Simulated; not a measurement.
# Monolayer T-ZrS2 in a field along the normal: induced dipole (PBEsol)

A gate puts a field across monolayer T-ZrS2. How large is the induced dipole, and what happens to the gap?

All values are computed: unnamed code, PBEsol, plane waves, no spin–orbit coupling; sawtooth field with a dipole correction, atoms held at their zero-field places, cell area 11.41 Å². The field is the one in the vacuum. Energy changes count from the zero-field run.

| field (V/Å) | dipole (e·Å) | energy change (meV) | gap on the path (eV) |
| --- | --- | --- | --- |
| 0.05 | 0.015 | -0.4 | 1.04 |
| 0.1 | 0.030 | -1.5 | 1.04 |
| 0.2 | ? | ? | ? |
| 0.3 | 0.089 | -13.4 | 1.04 |
| 0.4 | 0.119 | -23.8 | 1.04 |

**Fit.** A least-squares line through the shown values, as rounded, is dipole = 0.000 + 0.297 × field (V/Å); it misses them by 0.000 e·Å at most. The fit misses the rows by 0.000 e·Å on average, and their plain mean by 0.041 e·Å, so the fit does better. The slope is the electronic polarisability of the cell, α = 0.297 e·Å²/V. It also sets the energy, −αF²/2 for a sheet without a dipole of its own: -23.8 meV at 0.4 V/Å. From the weakest to the strongest field the gap on the path changes by +0.00 eV.

**The withheld row.** The prediction is 0.000 + 0.297 × (0.2) = 0.059 e·Å. The run gave dipole 0.060 e·Å, energy change -6.0 meV, gap on the path 1.04 eV. The miss in dipole is +0.001 e·Å, two units of the last digit or less. The mean of the shown rows would have missed by -0.003 e·Å.

Ions don't move, so the lattice part of the screening is missing; semilocal functionals overestimate polarisabilities somewhat.

Wall times in the study that this comes from, which may hold more runs than are used here (ZrS2, 3 atoms, cutoff 420 eV), all on 4 threads of Arm Neoverse V1, shared host:

| run | level | k-mesh | runs | wall time |
| --- | --- | --- | --- | --- |
| relaxation of atoms | PBEsol+D3(BJ) | 6×6×1 | 1 | 1.8 s |
| SCF, states at listed k-points and DOS | PBEsol | 12×12×1 | 1 | 3.8 s |
| SCF and bands | PBEsol | 12×12×1 | 5 | 7.9 to 11 s each |
